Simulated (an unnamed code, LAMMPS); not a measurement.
# Amorphous poly(phenylene vinylene) with methane (capped chains of 2 units) at 250 K (138 atoms): cheaper and dearer calculations compared

One fixed geometry of amorphous poly(phenylene vinylene) with methane (capped chains of 2 units) at 250 K (138 atoms) is solved on a ladder of settings. A setting counts as converged where the r.m.s. difference of forces stays under 1 % of the r.m.s. force.

Main program and level: unnamed code; Kohn-Sham DFT, PBE+D3(BJ), PAW (set soft_2), plane waves.

### 1. The structure

The cell holds 138 atoms: 60 C and 78 H. Cell: a = 11.299 Å, b = 11.299 Å, c = 11.299 Å, α = 90.0°, β = 90.0°, γ = 90.0°. 3 poly(phenylene vinylene) chains of 2 units with methyl end groups, 6 methane placed at random, at 0.92 g/cm³; overlaps pushed apart, then 20 ps at 800 K with MMFF94 bonds, angles, torsions, charges and radii (Halgren, J. Comput. Chem. 17, 490 (1996)) in harmonic and 12-6 forms. Snapshot after 30 ps at 250 K and fixed volume.

What the set-up can't give: The network of contacts between molecules at the start is that of the classical potential that made the cell, and needn't be the one that DFT or experiment would give. The density was typed from a rule of thumb and may lie off the real one at this temperature. Only the Γ point is sampled in the main run, in a cell whose shortest periodic width is 11 Å.

### 2. How the cell was made

A classical potential supplies the starting structure, since it reaches far longer times than DFT.

This step: classical MD, MMFF94 bonds, angles, torsions, charges and radii (Halgren, J. Comput. Chem. 17, 490 (1996)) in harmonic and 12-6 forms; charges of ions scaled by 0.8 (LAMMPS 22 Jul 2025 - Update 4).

File in.lmp:

```
# amorphous poly(phenylene vinylene) with methane
units real
atom_style full
boundary p p p
bond_style harmonic
angle_style harmonic
dihedral_style opls
improper_style harmonic
special_bonds lj 0 0 0.5 coul 0 0 0.75
read_data data.lmp
neigh_modify delay 0 every 1 check yes one 4000
comm_modify cutoff 12.0
timestep 0.5
thermo_style custom step time temp pe press density
thermo_modify norm yes
# push overlapping molecules apart
pair_style soft 2.6
pair_coeff * * 0.0
variable a equal ramp(1,60)
fix ad all adapt 1 pair soft a * * v_a
velocity all create 800 187532 mom yes dist gaussian
fix lim all nve/limit 0.03
fix lan all langevin 800 800 50 187533 zero yes
thermo 1000
run 3000 post no
unfix ad
pair_style lj/cut/coul/long 9.0
pair_modify mix arithmetic tail yes
pair_coeff 1 1 0.0678 3.3680   # C
pair_coeff 2 2 0.0678 3.5860   # C
pair_coeff 3 3 0.0216 2.5400   # H
kspace_style pppm 1.0e-4
thermo 100
minimize 1e-5 1e-3 300 3000
# [... 15 lines left out ...]
compute msd all msd com yes
thermo 7500
fix md all nvt temp 250 250 100
run 30000 post no
print "== T250: mean square displacement over the hold $(c_msd[4]:%.2f) A^2"
unfix md
uncompute msd
write_dump all custom T250.dump id type xs ys zs modify sort id
```

Run with:

```bash
lmp -in in.lmp -log none -nocite
```

Numbers of over 12 decimals in the logs are rounded to 6 here.

Output:

```text
LAMMPS (22 Jul 2025 - Update 4)
Reading data file ...
  orthogonal box = (0 0 0) to (11.29937 11.29937 11.29937)
  138 atoms
  orthogonal box = (0 0 0) to (11.29937 11.29937 11.29937)
  135 bonds
  216 angles
  240 dihedrals
  48 impropers
   Step          Time           Temp          PotEng         Press         Density
         0   0              800            0.53881308    -10617.299      0.91999928
      1000   500            617.7872       2.2448316      21118.855      0.91999928
      2000   1000           721.77414      2.3323835      26443.384      0.91999928
      3000   1500           641.20286      2.007353       26244.109      0.91999928
PPPM initialization ...
  G vector (1/distance) = 0.26762239
  grid = 5 5 5
  estimated relative force accuracy = 1.3244813e-05
   Step          Time           Temp          PotEng         Press         Density
[... 14 lines left out ...]
      2000   1000           667.96931      1.6261718      9266.024       0.91999928
   Step          Time           Temp          PotEng         Press         Density
      2000   1000           667.96931      1.6261718      9266.024       0.91999928
[... 5 lines left out ...]
   Step          Time           Temp          PotEng         Press         Density
[... 4 lines left out ...]
   Step          Time           Temp          PotEng         Press         Density
[... 2 lines left out ...]
     52500   51500          242.7803       0.48970802     966.67948      0.91999928
     60000   59000          240.9083       0.44671632     2157.9438      0.91999928
     67500   66500          229.66031      0.48722527     7879.8734      0.91999928
     72000   71000          245.71721      0.452885       7899.9928      0.91999928
== T250: mean square displacement over the hold 7.98 A^2
```

The input also reads data.lmp (atoms, bonds and types; not printed here).

### 3. Plane-wave single point

This run is the reference for what follows, at a cutoff of 420 eV.

File input.yaml:

```yaml
crystal:
  lattice:
    - [11.29937, 0.0, 0.0]
    - [0.0, 11.29937, 0.0]
    - [0.0, 0.0, 11.29937]
  atoms:
    - { symbol: C, position: [0.16069, 0.10454, 0.92074] }
    - { symbol: C, position: [0.07439, 0.16173, 0.99962] }
    - { symbol: C, position: [0.03684, 0.27228, 0.97085] }
    - { symbol: C, position: [0.97131, 0.33566, 0.05224] }
    - { symbol: C, position: [0.93388, 0.27748, 0.15698] }
    - { symbol: C, position: [0.96343, 0.1625, 0.18403] }
    - { symbol: C, position: [0.03129, 0.10463, 0.10419] }
    - { symbol: C, position: [0.86685, 0.34819, 0.24294] }
    - { symbol: C, position: [0.78759, 0.31213, 0.32093] }
    - { symbol: C, position: [0.73419, 0.39225, 0.40263] }
    - { symbol: C, position: [0.62257, 0.37769, 0.43518] }
    - { symbol: C, position: [0.56819, 0.44994, 0.5184] }
    - { symbol: C, position: [0.63542, 0.5301, 0.58164] }
    - { symbol: C, position: [0.751, 0.54081, 0.55611] }
    - { symbol: C, position: [0.79957, 0.47478, 0.46635] }
    - { symbol: C, position: [0.57709, 0.59614, 0.67489] }
    - { symbol: C, position: [0.61013, 0.6982, 0.72449] }
    - { symbol: C, position: [0.53125, 0.77266, 0.80171] }
    - { symbol: H, position: [0.15354, 0.13087, 0.82867] }
    - { symbol: H, position: [0.24568, 0.12991, 0.95871] }
    - { symbol: H, position: [0.15272, 0.00838, 0.91862] }
    - { symbol: H, position: [0.07602, 0.31554, 0.89662] }
    - { symbol: H, position: [0.9489, 0.42346, 0.03015] }
    - { symbol: H, position: [0.9419, 0.11813, 0.26684] }
    - { symbol: H, position: [0.05375, 0.01193, 0.12258] }
    - { symbol: H, position: [0.89984, 0.43819, 0.24103] }
    - { symbol: H, position: [0.75725, 0.2212, 0.32002] }
    - { symbol: H, position: [0.56631, 0.31522, 0.38347] }
    - { symbol: H, position: [0.4784, 0.43873, 0.5474] }
    - { symbol: H, position: [0.80977, 0.59944, 0.6111] }
    - { symbol: H, position: [0.89378, 0.48555, 0.44692] }
    - { symbol: H, position: [0.49189, 0.56505, 0.69762] }
    [... 100 atom lines left out ...]
    - { symbol: H, position: [0.31825, 0.51995, 0.86749] }
    - { symbol: C, position: [0.82771, 0.68682, 0.00773] }
    - { symbol: H, position: [0.9197, 0.69779, 0.02504] }
    - { symbol: H, position: [0.79042, 0.63546, 0.08371] }
    - { symbol: H, position: [0.82113, 0.64884, 0.92268] }
    - { symbol: H, position: [0.78783, 0.77625, 0.00702] }
kpoints:
  mp_grid: { grid: [1, 1, 1] }
hamiltonian:
  xc: pbe
  dispersion: d3bj
scf:
  occupations: { method: fixed }
output:
  forces: true
  stress: true
  populations: true
  dos:
    method: { smearing: { sigma: 0.08 } }
    de: 0.1
    projected: { site_lists: { C: [C], H: [H] } }
  eigenvalues: true
  write_density: true
  write_potential: true
  volumetric_format: npy
  elf: true
```

Run with:

```bash
dft run input.yaml --threads 4 --pin off --max-ram 8192MiB --backend cpu --events-out ev --progress --plain --runs-dir out
```

Output:

```text
Engine: dft, aarch64-unknown-linux-gnu
Pseudopotentials: kind: paw
Pseudopotential: C, paw, valence charge 4, recommended cutoff 420 eV (normal), C.paw
Pseudopotential: H, paw, valence charge 1, recommended cutoff 420 eV (normal), H.paw
[... 5 lines on functional and potentials left out ...]
Crystal: 138 atoms, lattice volume = 1442.656 Å³
Basis set: ecut = 420 eV, 28257 PW (Γ), exchange–correlation on 160×160×160 points (8 copies of the dense FFT grid, shifted against one another)
Bands: 297, of which v1, the nominal top of the filled ones, is band 159 counted from 1 (158 counted from 0)
Symmetry: 1 space group operations
Space group: P1 (ITA 1), of the structure as read, at distance tolerance 1.1e-4 Å
k-points: 1
[... 5 lines on functional and potentials left out ...]
Initial density: superposition of atomic densities (neutral atoms: chi_scale 0, normalization atom), corrected by the library's trained network
Initial wavefunctions: pseudopotential atomic-orbital guess
Functional: x = pbe(κ = 0.804, μ = 0.219515), c = pbe(β = 0.066725)
SCF iter   1: F=—  HF=-16308.356947 eV  |F-HF|=—  |Δ(HF+E_count)|=         —  Δρ=3.80e-3  dr2=2.86e-1  ethr=1.77e-3  ⟨swp⟩=5.0  Hψ=1016  notcnv=0  defer=135
preconditioner: auto → Resta (q_TF=auto, 2.120 Å⁻¹)  ε∞=2.3  [insulator: Δε(μ)=2.516 eV  Ē_g=15.110 eV  n_scr=250 (ndim 8)  ℏωp=17.4 eV  f_vac=0.193  ε∞_Penn≈2.3]
SCF iter   2: F=—  HF=-16308.331490 eV  |F-HF|=—  |Δ(HF+E_count)|=   2.55e-2  Δρ=1.88e-3  dr2=4.87e-2  ethr=8.99e-5  ⟨swp⟩=3.0  Hψ=503  notcnv=0  defer=136
SCF iter   3: F=—  HF=-16308.343516 eV  |F-HF|=—  |Δ(HF+E_count)|=   1.20e-2  Δρ=6.94e-4  dr2=9.22e-3  ethr=1.53e-5  ⟨swp⟩=2.0  Hψ=276  notcnv=0  defer=136
SCF iter   4: F=—  HF=-16308.345666 eV  |F-HF|=—  |Δ(HF+E_count)|=   2.15e-3  Δρ=2.25e-4  dr2=1.22e-3  ethr=2.90e-6  ⟨swp⟩=2.0  Hψ=304  notcnv=0  defer=136
SCF iter   5: F=—  HF=-16308.345941 eV  |F-HF|=—  |Δ(HF+E_count)|=   2.75e-4  Δρ=8.98e-5  dr2=1.67e-4  ethr=3.85e-7  ⟨swp⟩=2.0  Hψ=314  notcnv=0  defer=136
SCF iter   6: F=—  HF=-16308.345987 eV  |F-HF|=—  |Δ(HF+E_count)|=   4.66e-5  Δρ=3.67e-5  dr2=2.41e-5  ethr=5.24e-8  ⟨swp⟩=2.0  Hψ=316  notcnv=0  defer=135
SCF iter   7: F=—  HF=-16308.344756 eV  |F-HF|=—  |Δ(HF+E_count)|=   1.23e-3  Δρ=1.53e-5  dr2=4.24e-6  ethr=7.57e-9  ⟨swp⟩=2.0  Hψ=453  notcnv=0  defer=134
SCF iter   8: F=—  HF=-16308.344756 eV  |F-HF|=—  |Δ(HF+E_count)|=   4.43e-8  Δρ=4.10e-6  dr2=2.82e-7  ethr=1.33e-9  ⟨swp⟩=2.0  Hψ=316  notcnv=0  defer=134
SCF iter   9: F=-16308.344756 eV  HF=-16308.344756 eV  |F-HF|=2.48e-8  |Δ(HF+E_count)|=   1.71e-7  Δρ=1.79e-6  dr2=7.06e-8  ethr=3.14e-11  ⟨swp⟩=23.0  Hψ=2987  notcnv=0
SCF 1 converged in 9 iterations: F = -16308.344756 eV  dr2 = 7.06e-8
  greatest PAW one-centre occupation: 0.694 electrons in one spin orbital (limit 2), on the C atom at site 9 (counted from 0), in its partial waves of l = 0
WARN: The input density's exchange-correlation potential varies sharply where the density is thin. Do not read a vacuum level from v_tot or v_xc, or from such a field of the output density. On a cell that repeats whose density bears no net charge and no dipole along the vacuum's axis use v_es (v_loc + v_h of the components); [...]
SCF converged after 9 iterations
Free energy (F): -16308.344756 eV
Harris-Foulkes:  -16308.344756 eV  (|F-HF|=2.48e-8)
Internal energy: -16308.344756 eV  (E = F + TS)
E sigma→0 (E₀):  -16308.344756 eV
Fermi energy:    0.001796 eV
--- Per-component energies (eV) ---
  E_band       = -2286.310255
  E_kinetic    = 6563.618932
  E_local      = -20173.825536  (includes V_loc(G=0)·N_el)
  E_nonlocal   = 1787.435724
  E_hartree    = 7241.229454
  E_xc         = -3588.537428
  E_vxc        = -4475.518269  (∫ρ·V_xc dr)
  E_paw        = -6011.019491  (= ΣΔE_a)
  E_vpaw       = -470.371366  (= ΣTr[D̂ρ^β])
  E_aug_tail   = -0.107088  (compensation charges beyond the density's cutoff)
  E_ewald      = -2119.258092
  E_disp       = -7.881231  (pairwise vdW)
  E_smearing   = -0.000000  (= −TS)
  E_closure    = -0.000000  (closes the sum)
  Σ components = -16308.344756   (vs F -16308.344756, Δ=0.00e0)
--- Forces (eV/Å), atoms counted from 1 ---
  atom   1  C      0.21227775    -0.75885860     0.04216150
  atom   2  C     -0.82457269    -2.09080878     0.60636788
  atom   3  C      0.11011602     1.06813591     0.85127746
  atom   4  C     -0.15969238    -1.81497973     0.57974201
  atom   5  C     -1.12139720     2.20351645     0.53506449
  atom   6  C     -0.02847106    -0.27928715     0.14015763
  atom   7  C      1.39696319    -1.01773196    -1.61732518
  atom   8  C      1.69416018     0.03719000    -1.17520214
  atom   9  C     -0.07384285    -0.23825715    -0.47794860
  atom  10  C      2.56106402     0.10077118     0.32149893
  atom  11  C     -4.86247936    -0.72239574    -0.11529369
  atom  12  C      0.08182153    -0.72143212    -0.00410797
  atom  13  C     -1.98110908     0.28621223     1.39557061
  atom  14  C      3.06946369     0.99224416     0.12250868
[...]
atom 137  H     -0.50493247    -0.88848253    -1.12369903
  atom 138  H      0.03713235    -0.37745926     0.02181276
  max |Σ_I F_I| component: 5.24e-5 eV/Å
--- Stress (GPa, compression-positive) ---
        3.302460      -0.063276      -1.359010
       -0.063277       3.715829       1.894712
       -1.359013       1.894713       1.847957
  P = ⅓ Tr σ = 2.9554 GPa (29.554 kbar)
--- Band table (eV) ---
  k-point 0: bands = ["-17.1693", "-17.0903", "-16.8010", "-16.7583", [... 281 levels ...], "10.8770", "10.9098", "10.9853", "11.0259", "11.0701", "11.0895", "11.1299", "11.1569", "11.1942", "11.2009", "11.2759", "11.2978"]
--- Löwdin populations: 138 sites ---
  site symbol       q [e]
     0      C      4.4525
     1      C      3.9359
     2      C      4.1351
[...]
137      H      0.8103
  spilling = 0.012868 (of n_electrons = 318.000000)
```

Run time: 18 s. Hardware: 4 threads of Arm Neoverse V1, shared host; peak memory 1.5 GiB.

Reading the cycles: dr2 is the Hartree energy of the density residual (eV), the measure of convergence; HF is the Harris–Foulkes estimate of the energy, which meets the free energy F at convergence.

The program notes that the exchange-correlation potential is rough where the density is thin.

Read from the output:

| Property | Result |
| --- | --- |
| free energy | -16308.3448 eV |
| free energy per atom | -118.1764 eV/atom |
| SCF cycles | 9 |
| pressure | 2.955 GPa |
| r.m.s. force component | 0.842 eV/Å |
| longest force | 4.917 eV/Å |
| Fermi energy | 0.001796 eV |
| gap (highest filled to lowest empty level) | 2.48 eV |
| spilling of the projection | 0.01287 |

The r.m.s. force component of 0.84 eV/Å and the pressure of 3.0 GPa set the scale for the differences below.

### 4. Dispersion off

The dispersion term is taken out, to show its share in the forces. Such a term doesn't depend on the density, so the levels stay.

This step: Kohn-Sham DFT, PBE, PAW (set soft_2), plane waves (unnamed code).

input.yaml, the sections that differ from step 3:

```yaml
hamiltonian:
  xc: pbe
output:
  forces: true
  stress: true
  populations: true
  dos:
    method: { smearing: { sigma: 0.1 } }
    de: 0.1
    projected: { site_lists: { C: [C], H: [H] } }
  eigenvalues: true
# crystal, kpoints, scf: as in step 3
```

Output:

```text
[...]
Crystal: 138 atoms, lattice volume = 1442.656 Å³
Basis set: ecut = 420 eV, 28257 PW (Γ), exchange–correlation on 160×160×160 points (8 copies of the dense FFT grid, shifted against one another)
Bands: 297, of which v1, the nominal top of the filled ones, is band 159 counted from 1 (158 counted from 0)
Symmetry: 1 space group operations
[...]
k-points: 1
[...]
SCF iter   1: F=—  HF=-16300.475717 eV  |F-HF|=—  |Δ(HF+E_count)|=         —  Δρ=3.80e-3  dr2=2.86e-1  ethr=1.77e-3  ⟨swp⟩=5.0  Hψ=1016  notcnv=0  defer=135
[...]
SCF iter   8: F=—  HF=-16300.463525 eV  |F-HF|=—  |Δ(HF+E_count)|=   4.43e-8  Δρ=4.10e-6  dr2=2.82e-7  ethr=1.33e-9  ⟨swp⟩=2.0  Hψ=316  notcnv=0  defer=134
SCF iter   9: F=-16300.463525 eV  HF=-16300.463525 eV  |F-HF|=2.46e-8  |Δ(HF+E_count)|=   1.71e-7  Δρ=1.79e-6  dr2=7.05e-8  ethr=3.14e-11  ⟨swp⟩=18.0  Hψ=2346  notcnv=0
SCF 1 converged in 9 iterations: F = -16300.463525 eV  dr2 = 7.05e-8
[...]
SCF converged after 9 iterations
Free energy (F): -16300.463525 eV
[...]
Internal energy: -16300.463525 eV  (E = F + TS)
E sigma→0 (E₀):  -16300.463525 eV
Fermi energy:    0.001796 eV
[...]
Σ components = -16300.463525   (vs F -16300.463525, Δ=0.00e0)
--- Forces (eV/Å), atoms counted from 1 ---
  atom   1  C      0.20640677    -0.76176274     0.05342153
  atom   2  C     -0.83456924    -2.08535974     0.61870278
  atom   3  C      0.10063048     1.05394490     0.87430135
  atom   4  C     -0.16131778    -1.83453741     0.58333451
[...]
atom 138  H      0.04465700    -0.38423472     0.02202386
  max |Σ_I F_I| component: 4.90e-5 eV/Å
--- Stress (GPa, compression-positive) ---
        4.116327      -0.065194      -1.351719
       -0.065196       4.521534       1.827934
       -1.351722       1.827934       2.694808
  P = ⅓ Tr σ = 3.7776 GPa (37.776 kbar)
--- Band table (eV) ---
[...]
--- Löwdin populations: 138 sites ---
  site symbol       q [e]
     0      C      4.4525
     1      C      3.9359
     2      C      4.1351
[...]
137      H      0.8103
  spilling = 0.012868 (of n_electrons = 318.000000)
```

Elapsed: 17 s, on 4 threads; peak memory 1.5 GiB.

Forces differ from the reference by 10 meV/Å r.m.s., 1.2 % of their size; the pressure by +0.82 GPa.

### 5. Functional LDA (no dispersion)

LDA has no gradient correction and tends to overbind. Besides, the dispersion term is dropped.

This step: Kohn-Sham DFT, LDA, PAW (set soft_2), plane waves (unnamed code).

input.yaml, as its differences from that of step 4:

```diff
@@ -10,3 +10,3 @@
 hamiltonian:
-  xc: pbe
+  xc: lda
 scf:
```

Output:

```text
[...]
Crystal: 138 atoms, lattice volume = 1442.656 Å³
Basis set: ecut = 420 eV, 28257 PW (Γ)
Bands: 297, of which v1, the nominal top of the filled ones, is band 159 counted from 1 (158 counted from 0)
Symmetry: 1 space group operations
[...]
k-points: 1
[...]
SCF iter   1: F=—  HF=-15794.409364 eV  |F-HF|=—  |Δ(HF+E_count)|=         —  Δρ=8.26e-3  dr2=7.10e-1  ethr=1.77e-3  ⟨swp⟩=5.0  Hψ=1015  notcnv=0  defer=135
[...]
SCF iter   9: F=—  HF=-15794.174479 eV  |F-HF|=—  |Δ(HF+E_count)|=   5.54e-7  Δρ=2.44e-6  dr2=1.39e-7  ethr=3.14e-11  ⟨swp⟩=18.0  Hψ=2327  notcnv=0
SCF iter  10: F=-15794.174479 eV  HF=-15794.174479 eV  |F-HF|=6.07e-9  |Δ(HF+E_count)|=   3.12e-8  Δρ=7.36e-7  dr2=1.21e-8  ethr=3.14e-11  ⟨swp⟩=4.0  Hψ=739  notcnv=0
SCF 1 converged in 10 iterations: F = -15794.174479 eV  dr2 = 1.21e-8
[...]
SCF converged after 10 iterations
Free energy (F): -15794.174479 eV
[...]
Internal energy: -15794.174479 eV  (E = F + TS)
E sigma→0 (E₀):  -15794.174479 eV
Fermi energy:    -0.251384 eV
[...]
Σ components = -15794.174479   (vs F -15794.174479, Δ=0.00e0)
--- Forces (eV/Å), atoms counted from 1 ---
  atom   1  C     -0.20637045    -0.45749828     0.43045990
  atom   2  C     -0.82187887    -2.01950171     0.60882603
  atom   3  C     -0.06039554     0.77070750     1.42978328
  atom   4  C     -0.00060823    -2.43125846     0.74368960
[...]
atom 138  H     -0.02531327    -0.20481431     0.02163731
  max |Σ_I F_I| component: 3.54e-5 eV/Å
--- Stress (GPa, compression-positive) ---
        2.193250      -0.187859      -1.342923
       -0.187859       1.896828       1.010125
       -1.342923       1.010125       0.530031
  P = ⅓ Tr σ = 1.5400 GPa (15.400 kbar)
--- Band table (eV) ---
[...]
--- Löwdin populations: 138 sites ---
  site symbol       q [e]
     0      C      4.4882
     1      C      3.9362
     2      C      4.1459
[...]
137      H      0.8036
  spilling = 0.011368 (of n_electrons = 318.000000)
```

The job ended after 18 s (4 threads; peak memory 1.4 GiB).

Keys that differ from the reference: hamiltonian.dispersion removed and hamiltonian.xc = "lda".

Forces differ from the reference by 214 meV/Å r.m.s., 25 % of their size; the pressure by -1.4 GPa and the gap by -0.061 eV.

(Continued in part 2 of 4.)

[Logs are printed without paths, hosts, clocks, repeated set-up lines and the standing remarks that a program may print on its own settings, such as how far it seeks lower states.]

[Hosts, paths, dates, database ids (printed as entryN), source tags and the programs' standing remarks are cut or masked in the printed files.]

[The MMFF94 radii named for the starting cell were scaled by 0.96; in molecules described by MMFF94, hydrogen bound to N, O or S took a small fixed 12-6 site in their place.]
